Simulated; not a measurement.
# Calculated records

**Relaxing a frame of liquid (Cs,Li)Cl from 1500 K (108 atoms)**

The cell holds 108 atoms: 37 Cs, 17 Li and 54 Cl. Its edges and angles: a = 18.726 Å, b = 18.726 Å, c = 18.726 Å, α = 90.0°, β = 90.0°, γ = 90.0°. 108 atoms (37 Cs, 17 Li, 54 Cl) placed at random at 2.56 g/cm^3, melted at 1600 K for 10 ps at fixed volume with the Lennard-Jones and Coulomb ion parameters for SPC/E (Joung and Cheatham, J. Phys. Chem. B 112, 9020 (2008)), full charges. Snapshot at the end of a hold of 15 ps at 1500 K and zero pressure.; then relaxed.

| Item | Value |
| --- | --- |
| method | Kohn-Sham DFT, PBE, PAW (set soft_2), plane waves |
| program | unnamed code |
| settings of one run | cutoff 420 eV, 1×1×1 k-mesh, fixed occupations |
| cost | 4 runs, 26 min in all on 8 threads of Arm Neoverse V2, shared host (the runs of this entry) |
| notes | One k-point samples the zone, so gaps and level spacings can miss the band edges. The program’s warnings: xc potential rough in thin density. The highest filled and lowest empty levels differ by 3.78 eV (at Γ alone); a semilocal functional tends to put such gaps too low. In a disordered cell it changes from sample to sample and from frame to frame. Only the Γ point is sampled, in a cell whose shortest periodic width is 19 Å. The levels lack spin–orbit coupling, which is large for the heavy elements here. |
| energy change in the relaxation | -184.7 meV/atom |
| r.m.s. displacement | 1.594 Å |
| largest displacement | 3.663 Å |
| free energy per atom | -2516.5650 eV/atom |
| pressure | -0.3056 GPa |
| r.m.s. force component | 0.00659 eV/Å |
| spacing of highest filled and lowest empty level | 3.776 eV |
| wall time of the 3 DFT runs | 26 min |

Relaxation lowers the energy by 185 meV/atom and moves atoms by 1.6 Å r.m.s.; the r.m.s. force component goes from 0.45 to 0.0066 eV/Å, the pressure goes from 0.086 to -0.31 GPa, and the gap from 2.45 to 3.78 eV. By the final cutoffs 17 of 191 bonded pairs parted and 53 joined. First to last step the energy falls by 19.944 eV; the largest move, 3.66 Å, is that of Cl95.

[Hosts, paths, dates, database ids (printed as entryN), source tags and the programs' standing remarks are cut or masked in the printed files.]
